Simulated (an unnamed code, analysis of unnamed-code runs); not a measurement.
# Li2Se(111): segregation of V_Se

How does the energy of V_Se change with depth under the (111) face of Li2Se? Model: a cell of 36 host atoms with 1 Se taken out, a symmetric slab with vacuum.

Main program and level: unnamed code; plane-wave PAW DFT, PBE and HSE06; a slab with vacuum, neutral defects.

## (1) The structure

The cell holds 35 atoms: 24 Li and 11 Se. Cell: a = 8.418 Å, b = 8.418 Å, c = 22.000 Å, α = 90.0°, β = 90.0°, γ = 120.0°. It derives from Li2Se (space group Fm-3m), repeated 2×2×1. Vacuum lies along c. Nearest the centre at fractional (0.499, 0.498, 0.659): Li21 at 2.52 Å, Li30 at 2.52 Å, Li3 at 2.52 Å, Li14 at 2.60 Å, Li32 at 2.60 Å, Li5 at 2.60 Å, Li29 at 2.62 Å, Se25 at 4.21 Å.

Structure file:

```xyz
35
Lattice="8.4175 0.0000 0.0000 -4.2088 7.2898 0.0000 0.0000 0.0000 22.0000" Properties=species:S:1:pos:R:3
Li    2.1083    1.2062    8.4116
Li   -0.0030   -0.0113   11.8782
Li    0.0013    2.4167   15.1548
Li    0.0018    2.4195   10.1069
Li    2.1033    1.2028   13.5748
Li    0.0001   -0.0061    6.8373
Se    0.0001   -0.0114   14.4975
Se    0.0030    2.4226    7.4867
Se    2.1032    1.2035   10.9924
Li    0.0011    4.8533    8.4134
Li   -2.1070    3.6357   11.8802
Li   -2.1040    6.0608   15.1473
Li   -2.1046    6.0638   10.1072
Li    0.0025    4.8457   13.5750
Li   -2.1012    3.6385    6.8333
Se   -2.1032    3.6321   14.5021
Se   -2.1040    6.0666    7.4853
Se    0.0005    4.8473   10.9944
Li    6.3153    1.2086    8.4123
Li    4.2081   -0.0131   11.8786
Li    4.2091    2.4179   15.1516
Li    4.2059    2.4191   10.1056
Li    6.3106    1.2043   13.5720
Li    4.2107   -0.0085    6.8367
Se    4.2064   -0.0113   14.4988
Se    4.2123    2.4224    7.4838
Se    6.3105    1.2063   10.9915
Li    4.2097    4.8488    8.4128
Li    2.1064    3.6334   11.8815
Li    2.1025    6.0656   15.1477
Li    2.1045    6.0657   10.1084
Li    4.2102    4.8484   13.5781
Li    2.1071    3.6375    6.8349
Se    2.1060    6.0659    7.4888
Se    4.2082    4.8487   10.9935
```

The cell's shortest repeat is 8.4 Å.

## (2) The clean slab

The slab is cut stoichiometric, symmetric and without a dipole, at the in-plane lattice of the database's bulk structure, and all its atoms relax. Miller indices refer to pymatgen's conventional standard cell, whose axes can be ordered otherwise than in the space-group symbol.

The input, slab/input.yaml:

```yaml
crystal:
  lattice:
    - [4.208762, 0.0, 0.0]
    - [-2.104381, 3.644895, 0.0]
    - [0.0, 0.0, 22.0]
  atoms:
    - { symbol: Li, position: [0.6666667, 0.3333333, 0.3828486] }
    - { symbol: Li, position: [0.0, 0.0, 0.5390505] }
    - { symbol: Li, position: [0.3333333, 0.6666667, 0.6952523] }
    - { symbol: Li, position: [0.3333333, 0.6666667, 0.4609495] }
    - { symbol: Li, position: [0.6666667, 0.3333333, 0.6171514] }
    - { symbol: Li, position: [0.0, 0.0, 0.3047477] }
    - { symbol: Se, position: [0.0, 0.0, 0.6562018] }
    - { symbol: Se, position: [0.3333333, 0.6666667, 0.3437982] }
    - { symbol: Se, position: [0.6666667, 0.3333333, 0.5] }
basis:
  ecutwfc: 420
  xc_grid: 2
hamiltonian:
  xc: pbe
kpoints:
  mp_grid: { grid: [4, 4, 1] }
scf:
  occupations: { method: fermi_dirac, width: 0.01 }
  max_iter: 100
relax:
  f_tol: 0.01
  max_steps: 100
  random_displacement: { amplitude: 0.03, seed: 6682 }
output:
  forces: true
  eigenvalues: true
```

Run with:

```bash
> dft run input.yaml --threads 4 --pin off --max-ram 18841MiB --backend cpu --events-out ev --progress --plain --runs-dir out
```

Numbers of over 12 decimals in the logs are rounded to 6 here.

What it wrote:

```text
[... repeated set-up lines and file paths are left out, and long positions are rounded to six places ...]
The last accepted step is kept in <dir> (removed where the run ends without a failure and the disk answers)
Engine: dft, aarch64-unknown-linux-gnu
Pseudopotentials: kind: paw
Pseudopotential: Li, paw, valence charge 3, recommended cutoff 420 eV (normal), Li.paw
Pseudopotential: Se, paw, valence charge 16, recommended cutoff 420 eV (normal), Se.paw
Functional definition: PBE
  parameter kappa = 0.804
  parameter beta = 0.066725
  exchange = pbe_x(kappa = kappa, mu = beta*pi^2/3)
  correlation = pbe_c(beta = beta)
Crystal: 9 atoms, lattice volume = 337.491 Å³
Basis set: ecut = 420 eV, 6523 PW (Γ), exchange–correlation on 60×60×300 points (8 copies of the dense FFT grid, shifted against one another)
Bands: 42, of which v1, the nominal top of the filled ones, is band 33 counted from 1 (32 counted from 0)
Symmetry: 1 space group operations
k-points: 10 of 16 (time reversal used)
Non-local potential: Li, projectors of the file, l = 0: 3, l = 1: 2, l = 2: 1
Non-local potential: Se, projectors of the file, l = 0: 2, l = 1: 2, l = 2: 3, l = 3: 1
PAW form: soft (Blöchl's): semilocal exchange-correlation on the pseudo side does not see the compensation charge
PAW one-centre angular grid: Li, 110 points (default); XC on 64 Gauss nodes
PAW one-centre angular grid: Se, 590 points (default); XC on 64 Gauss nodes
Initial density: superposition of atomic densities (neutral atoms: chi_scale 0, normalization atom), corrected by the library's trained network
Initial wavefunctions: pseudopotential atomic-orbital guess
Functional: x = pbe(κ = 0.804, μ = 0.219515), c = pbe(β = 0.066725)
SCF iter   1: F=—  HF=-17646.116728 eV  |F-HF|=—  |Δ(HF+E_count)|=         —  Δρ=6.52e-4  dr2=2.31e-3  ethr=1.77e-3  ⟨swp⟩=9.7  Hψ=1887  notcnv=0
preconditioner: auto → Resta (q_TF=auto, 2.079 Å⁻¹)  ε∞=2.2  [insulator: Δε(μ)=2.656 eV  Ē_g=8.951 eV  σ=0.010 eV  W_gap=1.00  n_scr=68 (ndim 8)  ℏωp=9.9 eV  f_vac=0.507  D(μ)=0.00/eV (n_scr^D=0)  ε∞_Penn≈2.2  vacuum switching on, ρ_ref=5.8e-3 e/Å³]
SCF iter   2: F=—  HF=-17646.116431 eV  |F-HF|=—  |Δ(HF+E_count)|=   2.97e-4  Δρ=3.01e-4  dr2=3.71e-4  ethr=3.50e-6  ⟨swp⟩=3.9  Hψ=827  notcnv=0  defer=37
SCF iter   3: F=—  HF=-17646.117118 eV  |F-HF|=—  |Δ(HF+E_count)|=   6.87e-4  Δρ=1.18e-4  dr2=6.08e-5  ethr=5.62e-7  ⟨swp⟩=3.6  Hψ=708  notcnv=0  defer=37
SCF iter   4: F=—  HF=-17646.117234 eV  |F-HF|=—  |Δ(HF+E_count)|=   1.16e-4  Δρ=3.26e-5  dr2=5.34e-6  ethr=9.22e-8  ⟨swp⟩=3.6  Hψ=785  notcnv=0  defer=37
iter 5 did not close the SCF: its close was put off for the readings that it lacked (scf_convergence_deferred on its scf_iter line)
[...]
SCF 1 converged in 9 iterations: F = -17646.117240 eV  dr2 = 3.53e-11
[...]
relax step   1: F+E_penalty+E_count = -17646.11723969 eV  Δ(F+E_penalty+E_count) = +0.000e0 eV  max|allowed force component| = 6.292e-1 eV/Å  Δτ_max = 0.0000 Å  (9 SCF iters, dr2 threshold 2.50e-6 eV, accepted)
[...]
relax step   2: F+E_penalty+E_count = -17646.21917435 eV  Δ(F+E_penalty+E_count) = -1.019e-1 eV  max|allowed force component| = 1.215e-1 eV/Å  Δτ_max = 0.1905 Å  (5 SCF iters, dr2 threshold 2.47e-5 eV, accepted)
[...]
relax step   4: F+E_penalty+E_count = -17646.22645764 eV  Δ(F+E_penalty+E_count) = -3.148e-4 eV  max|allowed force component| = 3.348e-3 eV/Å  Δτ_max = 0.0081 Å  (5 SCF iters, accepted)
SCF converged after 5 iterations
Free energy (F): -17646.226458 eV
Harris-Foulkes:  -17646.226458 eV  (|F-HF|=1.04e-8)
Internal energy: -17646.226458 eV  (E = F + TS)
E sigma→0 (E₀):  -17646.226458 eV
Fermi energy:    0.858460 eV
--- Per-component energies (eV) ---
  E_band       = -2038.864119
  E_kinetic    = 492.341406
  E_local      = -36954.686533  (includes V_loc(G=0)·N_el)
  E_nonlocal   = -1988.587161
  E_hartree    = 18105.906098
  E_xc         = -380.994827
  E_vxc        = -382.772938  (∫ρ·V_xc dr)
  E_paw        = -5858.952791  (= ΣΔE_a)
  E_vpaw       = 583.032671  (= ΣTr[D̂ρ^β])
  E_aug_tail   = -0.001337  (compensation charges beyond the density's cutoff)
  E_ewald      = 8938.748687
  E_smearing   = -0.000000  (= −TS)
  E_closure    = 0.000000  (closes the sum)
  Σ components = -17646.226458   (vs F -17646.226458, Δ=0.00e0)
--- Forces (eV/Å), atoms counted from 1 ---
  atom   1  Li    -0.00022903     0.00011841     0.00334565
  atom   2  Li     0.00008372    -0.00011009    -0.00024962
  atom   3  Li    -0.00006016    -0.00009231     0.00026282
  atom   4  Li    -0.00012168    -0.00004689     0.00024266
  atom   5  Li    -0.00031508     0.00009739    -0.00299782
  atom   6  Li    -0.00002430    -0.00004404    -0.00085716
  atom   7  Se     0.00005351    -0.00013680     0.00169445
  atom   8  Se     0.00002383     0.00024703    -0.00157424
  atom   9  Se     0.00058880    -0.00003265     0.00010964
  max |Σ_I F_I| component: 2.36e-5 eV/Å
--- Band table (eV; the first three rows and the last of 10) ---
  k-point 0: bands = ["-46.2492", "-46.2459", "-46.2459", "-46.2414", [... 34 left out ...] "4.6530", "5.0876", "5.0880", "5.3203"]
  k-point 1: bands = ["-46.2490", "-46.2463", "-46.2459", "-46.2414", [... 34 left out ...] "4.9352", "5.4953", "5.6086", "5.8981"]
  [... further k-points left out ...]
--- Relaxed structure (4 steps of the walk, 4 accepted, 0 SCFs on fresh bases) ---
  F+E_penalty+E_count = -17646.22645764 eV   max|allowed force component| = 3.348e-3 eV/Å
  atoms:
    - { symbol: Li, position: [0.665348, 0.330443, 0.382208] }
    - { symbol: Li, position: [-0.001329, -0.002759, 0.540035] }
    - { symbol: Li, position: [0.332112, 0.663956, 0.688955] }
    - { symbol: Li, position: [0.331998, 0.663867, 0.459345] }
    - { symbol: Li, position: [0.665440, 0.330594, 0.617170] }
    - { symbol: Li, position: [-0.001329, -0.002896, 0.310444] }
    - { symbol: Se, position: [-0.001233, -0.002717, 0.659226] }
    - { symbol: Se, position: [0.331997, 0.663766, 0.340156] }
    - { symbol: Se, position: [0.665306, 0.330551, 0.499688] }
```

It took 14 s on 4 threads of Arm Neoverse V2, shared host; peak memory 0.68 GiB.

Step by step:

```csv
step,energy less that of the first step (eV),largest force component (eV/Å)
1,0.0000,0.6292
2,-0.1019,0.1215
3,-0.1089,0.0313
4,-0.1092,0.0033
```

The atoms that moved most (Å, from the sites as typed, ahead of the random displacement, the mean shift of all atoms taken out):

```csv
atom,dx,dy,dz,length
Li6,0.000,0.000,0.132,0.132
Li3,0.000,0.000,-0.132,0.132
Se8,0.000,0.000,-0.073,0.073
Se7,0.000,0.000,0.073,0.073
Li4,0.000,0.000,-0.029,0.029
Li2,0.000,0.000,0.028,0.028
Li1,0.000,0.000,-0.007,0.007
Li5,0.000,0.000,0.007,0.007
```

With the common shift taken out, atoms move by up to 0.13 Å from the bulk-cut sites, and by up to 0.13 Å along the normal.

On a dense mesh the slab's energy differs by 2 meV an atom, so the sampling is kept; the layers are compared at one sampling, where most of this error should cancel, which was not tested.

## (3) Does the supercell reconstruct?

The clean supercell is relaxed from displaced atoms, since a reconstruction that only the larger cell allows would otherwise be counted to the defect.

The input, pristine.relax/input.yaml:

```yaml
crystal:
  lattice:
    - [8.417524, 0.0, 0.0]
    - [-4.208762, 7.28979, 0.0]
    - [0.0, 0.0, 22.0]
  atoms:
    - { symbol: Li, position: [0.33267418, 0.1652217, 0.3822076] }
    - { symbol: Li, position: [-0.00066468, -0.00137935, 0.54003542] }
    - { symbol: Li, position: [0.16605603, 0.33197793, 0.68895513] }
    - { symbol: Li, position: [0.16599913, 0.33193335, 0.45934515] }
[... 26 atom lines left out ...]
    - { symbol: Li, position: [0.66599913, 0.83193335, 0.45934515] }
    - { symbol: Li, position: [0.83271991, 0.66529677, 0.61716951] }
    - { symbol: Li, position: [0.49933539, 0.49855205, 0.31044436] }
    - { symbol: Se, position: [0.4993837, 0.49864166, 0.65922587] }
    - { symbol: Se, position: [0.66599851, 0.83188286, 0.34015603] }
    - { symbol: Se, position: [0.83265294, 0.66527553, 0.49968827] }
basis:
  ecutwfc: 420
  xc_grid: 2
hamiltonian:
  xc: pbe
kpoints:
  mp_grid: { grid: [2, 2, 1] }
scf:
  occupations: { method: fermi_dirac, width: 0.01 }
  max_iter: 80
output:
  forces: true
relax:
  f_tol: 0.015
  max_steps: 80
  random_displacement: { amplitude: 0.05, seed: 6691 }
```

What it wrote:

```text
[...]
Crystal: 36 atoms, lattice volume = 1349.964 Å³
Basis set: ecut = 420 eV, 26299 PW (Γ), exchange–correlation on 120×120×300 points (8 copies of the dense FFT grid, shifted against one another)
Bands: 168, of which v1, the nominal top of the filled ones, is band 132 counted from 1 (131 counted from 0)
Symmetry: 1 space group operations
k-points: 4
[...]
SCF iter   1: F=—  HF=-70584.740157 eV  |F-HF|=—  |Δ(HF+E_count)|=         —  Δρ=5.90e-4  dr2=8.67e-3  ethr=1.77e-3  ⟨swp⟩=7.8  Hψ=2739  notcnv=0  defer=52
[...]
SCF iter   6: F=-70584.754056 eV  HF=-70584.754055 eV  |F-HF|=4.50e-7  |Δ(HF+E_count)|=   3.54e-6  Δρ=2.32e-6  dr2=1.71e-7  ethr=5.14e-10  ⟨swp⟩=2.0  Hψ=1835  notcnv=0
SCF 1 converged in 6 iterations: F = -70584.754056 eV  dr2 = 1.71e-7
[...]
- { symbol: Se, position: [-0.000210, -0.001180, 0.659025] }
    - { symbol: Se, position: [0.167076, 0.332705, 0.340352] }
    - { symbol: Se, position: [0.332958, 0.165468, 0.499702] }
    - { symbol: Li, position: [0.333574, 0.666148, 0.382473] }
    - { symbol: Li, position: [-0.000384, 0.499113, 0.540055] }
[...]
- { symbol: Se, position: [-0.000190, 0.498620, 0.659236] }
    - { symbol: Se, position: [0.166699, 0.832583, 0.340286] }
    - { symbol: Se, position: [0.333091, 0.665326, 0.499791] }
[...]
- { symbol: Se, position: [0.499508, -0.001164, 0.659082] }
    - { symbol: Se, position: [0.667120, 0.332677, 0.340222] }
    - { symbol: Se, position: [0.832983, 0.165860, 0.499663] }
[...]
- { symbol: Li, position: [0.666358, 0.832442, 0.688579] }
    - { symbol: Li, position: [0.666607, 0.832464, 0.459522] }
    - { symbol: Li, position: [0.833268, 0.665471, 0.617233] }
    - { symbol: Li, position: [0.500376, 0.499368, 0.310722] }
    - { symbol: Se, position: [0.499835, 0.498823, 0.659182] }
    - { symbol: Se, position: [0.666801, 0.832495, 0.340446] }
    - { symbol: Se, position: [0.833063, 0.665519, 0.499753] }
[key lines of the parts left out:]
SCF converged after 3 iterations
Free energy (F): -70584.905461 eV
Fermi energy:    0.855894 eV
```

Run time: 48 s. Hardware: 4 threads; peak memory 4.2 GiB; 3.1 min of CPU time.

Atoms end at most 0.01 Å from the small cell's positions, so the small cell's structure is at least a local minimum.

(Continued in part 2 of 2.)

[Logs are printed without paths, hosts, clocks, repeated set-up lines and the standing remarks that a program may print on its own settings, such as how far it seeks lower states.]

[Hosts, paths, dates, database ids (printed as entryN), source tags and the programs' standing remarks are cut or masked in the printed files.]

[Maps of the electrostatic potential energy from the unnamed code leave out the sawtooth potential of an applied field or a dipole correction, so their vacuum need not be flat.]
